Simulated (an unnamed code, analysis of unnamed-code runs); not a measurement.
# CsCaF3 (Pm-3m), nudged elastic band: Na_i hop between interstitial places (q = 0), part 3 of 3

Wanted: path and barrier of a jump of Na in CsCaF3 (Pm-3m) at charge 0. The case: Na_i hop between interstitial places, in a cell of 40 host atoms with 1 Na put in.

unnamed code; plane-wave PAW DFT, PBEsol; nudged elastic band between two relaxed defect structures.

So far, barrier forward (eV): step 4 (nudged elastic band, charge 0) 0.449.

### 5. Single point at the top of the path, PBEsol

A single point at the top of the band gives the levels near the gap and the populations there.

This step: plane-wave PAW DFT, PBEsol; single point of a defect supercell on a structure of the PBEsol path.

File q0_M1.top.probe/input.yaml:

```yaml
crystal:
  lattice:
    - [8.98746522, 0.0, 0.0]
    - [0.0, 8.98746522, 0.0]
    - [0.0, 0.0, 8.98746522]
  atoms:
    - { symbol: Cs, position: [0.00198263, -0.06828314, -0.06773107] }
    - { symbol: Ca, position: [0.25771272, 0.26455656, 0.26516911] }
    - { symbol: F, position: [-0.00071736, 0.29455709, 0.29525618] }
    - { symbol: F, position: [0.19986428, 0.01564192, 0.23957799] }
    - { symbol: F, position: [0.19988909, 0.23892902, 0.01624476] }
[... 2 atom lines left out ...]
    - { symbol: F, position: [-1.171e-05, 0.23230891, 0.74498567] }
[... 2 atom lines left out ...]
    - { symbol: Cs, position: [-5.699e-05, 0.50457446, 0.00263089] }
[... 1 atom line left out ...]
    - { symbol: F, position: [-6.05e-06, 0.74442712, 0.23288697] }
[... 8 atom lines left out ...]
    - { symbol: Ca, position: [0.74010627, 0.26558325, 0.26620126] }
[... 1 atom line left out ...]
    - { symbol: F, position: [0.7956168, 0.01628946, 0.24084194] }
    - { symbol: F, position: [0.79565803, 0.24018349, 0.01690813] }
[... 15 atom lines left out ...]
    - { symbol: Na, position: [-0.00267957, 0.13581995, 0.136593] }
basis:
  ecutwfc: 420
  xc_grid: 2
hamiltonian:
  xc: pbesol
kpoints:
  mp_grid: { grid: [1, 1, 1] }
magnetization:
  spin_polarized: true
  initial_magnetization: 1
  spin_locking: { lock_magnetization: hard }
scf:
  occupations: { method: fixed }
  max_iter: 80
output:
  forces: true
  eigenvalues: true
  eigenstates: { localisation: true }
  populations: true
  write_density: true
  write_potential: true
  volumetric_format: npy
  elf: true
checkpoint:
  write: "../q0_M1.top.probe.run"
  compress: false
  write_wavefunctions: false
  write_every: 100000
```

Command:

```
> dft run input.yaml --threads 4 --pin off --max-ram 7536MiB --backend cpu --events-out ev --progress --plain --runs-dir out
```

Numbers of over 12 decimals in the logs are rounded to 6 here.

Output:

```text
[...]
Crystal: 41 atoms, lattice volume = 725.958 Å³
Basis set: ecut = 420 eV, 14147 PW (Γ), exchange–correlation on 128×128×128 points (8 copies of the dense FFT grid, shifted against one another)
Bands: 206, of which v1, the nominal top of the filled ones, is band 165 counted from 1 (164 counted from 0)
Symmetry: 1 space group operations
[...]
k-points: 1
[...]
Starting moments: Σ|m| = 1 μB on 41 of 41 sites
[...]
SCF iter   1: F=—  HF=-79849.130346 eV  |F-HF|=—  |Δ(HF+E_count)|=         —  Δρ=9.80e-2 (↑9.80e-2 ↓9.48e-2)  dr2=2.44e2  dr2_m=9.05e-2  M=1.000 μB ∫|m|=1.038 μB  β_m=0.30  ethr=3.10e-3  ⟨swp⟩=13.0  Hψ=3502  notcnv=0  defer=80
[...]
[... 2 atoms left out ...]
  atom   8  F     -0.00214788     0.00600918     0.01119410
  [... 13 atoms left out ...]
  atom  22  Ca     0.01001404     0.01407549     0.01368906
  [... 1 atom left out ...]
  atom  24  F     -0.00066923     0.00188809     0.00209106
  atom  25  F     -0.00031012     0.00181388     0.00230981
  [... 15 atoms left out ...]
  atom  41  Na    -0.00136626     0.01368904     0.01310310
  max |Σ_I F_I| component: 2.04e-5 eV/Å
--- Band table (eV) ---
[...]
--- Löwdin populations: 41 sites ---
  site symbol       q [e]    m [muB]
     0     Cs      8.1033     0.0649
     1     Ca      8.2814     0.0327
     2      F      7.7711     0.0054
     3      F      7.7657     0.0051
     4      F      7.7657     0.0051
  [... 2 atoms left out ...]
     7      F      7.7697     0.0037
  [... 13 atoms left out ...]
    21     Ca      8.2801     0.0312
  [... 1 atom left out ...]
    23      F      7.7656     0.0051
    24      F      7.7656     0.0051
  [... 15 atoms left out ...]
    40     Na      8.3072     0.0315
  spilling = 0.008024 (of n_electrons = 329.000000)
[key lines of the parts left out:]
SCF converged after 13 iterations
Magnetization: 1.0000 μB (165.0000 up, 164.0000 down)
Free energy (F): -79790.860234 eV
Fermi energy:    9.793873 (↑ 9.793873, ↓ 2.975616) eV
```

Wall time 19 s (4 threads of Arm Neoverse V1, shared host); peak memory 1.2 GiB.

Numbers from this step:

- free energy: -79790.8602 eV
- total moment: 1 μB
- integral of the absolute spin density: 1.057 μB
- spin contamination: 4.66e-4

States next to the filling edge at the first k-point, on the run's own zero (eigenstates.tsv). The participation number counts the atoms that a state is spread over, of 41; bands count from 0.

```csv
spin,band,energy (eV),occupation,participation,largest share on,share
down,158,2.887,1.00,8.3,F13,0.20
down,159,2.899,1.00,13.4,F25,0.13
down,160,2.910,1.00,13.4,F28,0.14
down,161,2.922,1.00,17.2,F4,0.09
down,162,2.946,1.00,18.3,F8,0.11
down,163,2.976,1.00,11.6,F13,0.15
down,164,9.922,0.00,37.7,F23,0.04
down,165,10.973,0.00,26.4,Cs1,0.09
down,166,11.040,0.00,27.6,Cs36,0.09
down,167,11.054,0.00,12.9,Ca17,0.16
down,168,11.350,0.00,29.6,Cs21,0.07
up,159,2.894,1.00,13.6,F25,0.13
up,160,2.905,1.00,13.2,F28,0.14
up,161,2.918,1.00,17.2,F4,0.09
up,162,2.942,1.00,18.3,F8,0.11
up,163,2.971,1.00,11.7,F13,0.15
up,164,9.794,1.00,37.3,F23,0.05
up,165,10.856,0.00,25.5,Cs21,0.09
up,166,10.935,0.00,26.8,Cs36,0.09
up,167,10.998,0.00,13.8,Ca17,0.15
up,168,11.270,0.00,29.8,Cs21,0.08
up,169,11.293,0.00,20.2,Cs21,0.13
```

Under PBEsol at the zone centre alone, the highest filled state is spin up, spread over 37 of 41 atoms, and the lowest empty one, 0.13 eV above it, is spin down, spread over 38 of 41 atoms.

Löwdin populations of the atoms near the centre, and their excess over far atoms of the same element, which can also hold differences between inequivalent host sites (the log counts sites from 0):

```csv
atom,distance from the centre (Å),electrons,excess
Na41,0.14,8.307,-
F3,2.16,7.771,0.002
F5,2.29,7.766,-0.004
F4,2.29,7.766,-0.004
F25,2.32,7.766,-0.004
F24,2.33,7.766,-0.004
Cs1,2.45,8.103,-0.084
Ca2,2.92,8.281,0.000
```

The atoms' spheres hold 0.11 of the 1 μB, none over 0.01 μB.

Spin density in the bc plane at fractional x = 1.000, through the centre, with atoms of Cs and F and Na within 0.45 Å of it.

Ten even steps from '0' (-1.48 × 1e-3 e/Å³) to '9' (6.56 × 1e-3 e/Å³), each cell a mean:
```
6234555432255541244322568
6224554432134421344312346
3123433333212112333311334
1233322233322233332221122
2332111123333333211112222
4332024123444332115412333
4432112123443332114312444
3332111123333222110023443
1122222333221111211233322
3212233332123331222333212
5531234332245552223332134
4541234331354452233432245
5531333321365541234432246
4312333321234321334432224
1123332111111122333333221
3344320001222233332233333
4554316801233333211113344
5554316911334433203312345
5543222212333333112212455
5433222333333332210013455
4336424443221122222223445
3324335543123321233333333
2233455542245541234332122
2234555532355541234321465
```
Columns run along b (9.0 Å), rows up along c (9.0 Å). Atoms in or near the plane, at fractional coordinates: Cs at (0.93, 0.93), F at (0.29, 0.30), Cs at (0.00, 0.51), F at (0.23, 0.74), Cs at (0.50, 0.00), F at (0.74, 0.23), Cs at (0.51, 0.51), F at (0.73, 0.73), Na at (0.14, 0.14).

Electrostatic potential energy in the bc plane at fractional x = 1.000, through the centre, with atoms of Cs and F and Na within 0.45 Å of it. With pseudopotentials it is smooth inside the atoms' cores, unlike the true potential.

Ten even steps from '_' (-37 eV) to '@' (11 eV), each cell a mean:
```
--**%%@@@@@@@@@@@@%%========--++%%@@@@%%**========
--**%%@@@@@@@@@@@@%%**==----==##%%@@@@%%**--======
==**%%@@@@@@@@@@@@@@%%##****##%%@@@@@@@@##==--====
**%%@@@@@@@@@@@@@@@@@@@@%%%%@@@@@@@@@@@@%%**======
%%@@@@@@%%==--##@@@@@@@@@@@@@@@@@@##**##@@%%######
@@@@@@@@++____--@@@@@@@@@@@@@@@@%%::__::%%@@@@@@@@
@@@@@@@@++____==@@@@@@@@@@@@@@@@##____..%%@@@@@@@@
@@@@@@@@@@**++%%@@@@@@@@@@@@@@@@%%==::==@@@@@@@@@@
####%%@@@@@@@@@@@@@@%%######%%@@@@@@@@@@@@@@@@%%##
====**%%@@@@@@@@@@@@##======++##@@@@@@@@@@@@%%++==
======##@@@@@@@@@@%%++======--++%%@@@@@@@@%%**====
======**@@@@@@@@@@%%============%%@@@@@@@@%%++--==
======##@@@@@@@@@@%%++======--++%%@@@@@@@@%%**====
--==**%%@@@@@@@@@@@@##========##@@@@@@@@@@@@##++==
**##%%@@@@@@@@%%@@@@%%##****##%%@@@@@@@@@@@@@@%%**
%%@@@@@@@@@@==..--%%@@@@@@@@@@@@@@@@@@@@@@@@@@@@@@
@@@@@@@@@@%%..____**@@@@@@@@@@@@@@%%++**@@@@@@@@@@
@@@@@@%%@@%%--__::##@@@@@@@@@@@@@@==____++@@@@@@@@
@@%%##**##%%%%**%%@@@@@@@@@@@@@@@@--____++@@@@@@@@
@@##--__..**%%@@@@@@@@@@@@@@@@@@@@##--==%%@@@@@@@@
%%**..____++%%@@@@@@%%%%####%%@@@@@@@@@@@@@@@@@@@@
%%##--__..**%%@@@@%%##++====++##@@@@@@@@@@@@%%%%%%
##%%##**##%%@@@@@@%%++--====--++%%@@@@@@@@%%******
++##%%%%@@@@@@@@@@##============%%@@@@@@%%++==----
```
Columns run along b (9.0 Å; values clipped at the 3rd and 97th percentile), rows up along c (9.0 Å). Atoms in or near the plane, at fractional coordinates: Cs at (0.93, 0.93), F at (0.29, 0.30), Cs at (0.00, 0.51), F at (0.23, 0.74), Cs at (0.50, 0.00), F at (0.74, 0.23), Cs at (0.51, 0.51), F at (0.73, 0.73), Na at (0.14, 0.14).

Valence density in the bc plane at fractional x = 1.000, through the centre, with atoms of Cs and F and Na within 0.45 Å of it. It is the smooth field of the valence electrons, not physical close to the nuclei.

Ten steps, logarithmic in the rise over the least value, from '0' (0 e/Å³) to '9' (17 e/Å³), each cell a mean:
```
4310000002343343100124323
4310000001344432100134302
4210000000123321000123434
3100122100011100011113343
1001366420000000245421222
0002588620000001478731000
0002588620000001489741000
0001355310000001367521000
2211111100122221123210112
4321000001234432100000234
3432000001343343100001343
0342100002331143200001342
2442000001343343100001343
4431000111234432100000234
3210012331122221000000122
1100025763111100011110001
0000137985100000135531000
0000136874100000268852000
0024323442000000368852000
0268731110000000246631000
0389941000122211122210000
1268730001234432100000111
2123200001343343100001233
3210000002431243200013444
```
Columns run along b (9.0 Å), rows up along c (9.0 Å). Atoms in or near the plane, at fractional coordinates: Cs at (0.93, 0.93), F at (0.29, 0.30), Cs at (0.00, 0.51), F at (0.23, 0.74), Cs at (0.50, 0.00), F at (0.74, 0.23), Cs at (0.51, 0.51), F at (0.73, 0.73), Na at (0.14, 0.14).

### 6. Results

- barrier forward: 0.45 eV
- barrier backward: 0.45 eV
- end less start: 0.00 eV
- hop length: 3.16 Å
- band iterations, as the log counts them: 9

The top of the band lies 0.45 eV above the start and 0.45 eV above the end, which are alike in energy and neighbours. With an assumed prefactor of 1e13 per second it gives one hop a second along this one path at about 170 K; whether such hops link up through the crystal wasn't checked. At the top Na41 stands 2.02 Å from its nearest F, 0.14 Å closer than at the start. The order of the top as a saddle was not checked for all atoms, so a bent path could be lower. Limits: sampling at the zone centre alone can move energies of charged and open-shell states by tenths of an eV or more in cells of this size; periodic copies of the defect are only 9.0 Å apart; PBEsol makes the gap too small and tends to spread out bound carriers; spin–orbit coupling, which can matter with heavy atoms, is left out.

[Logs are printed without paths, hosts, clocks, repeated set-up lines and the standing remarks that a program may print on its own settings, such as how far it seeks lower states.]

[Hosts, paths, dates, database ids (printed as entryN), source tags and the programs' standing remarks are cut or masked in the printed files.]
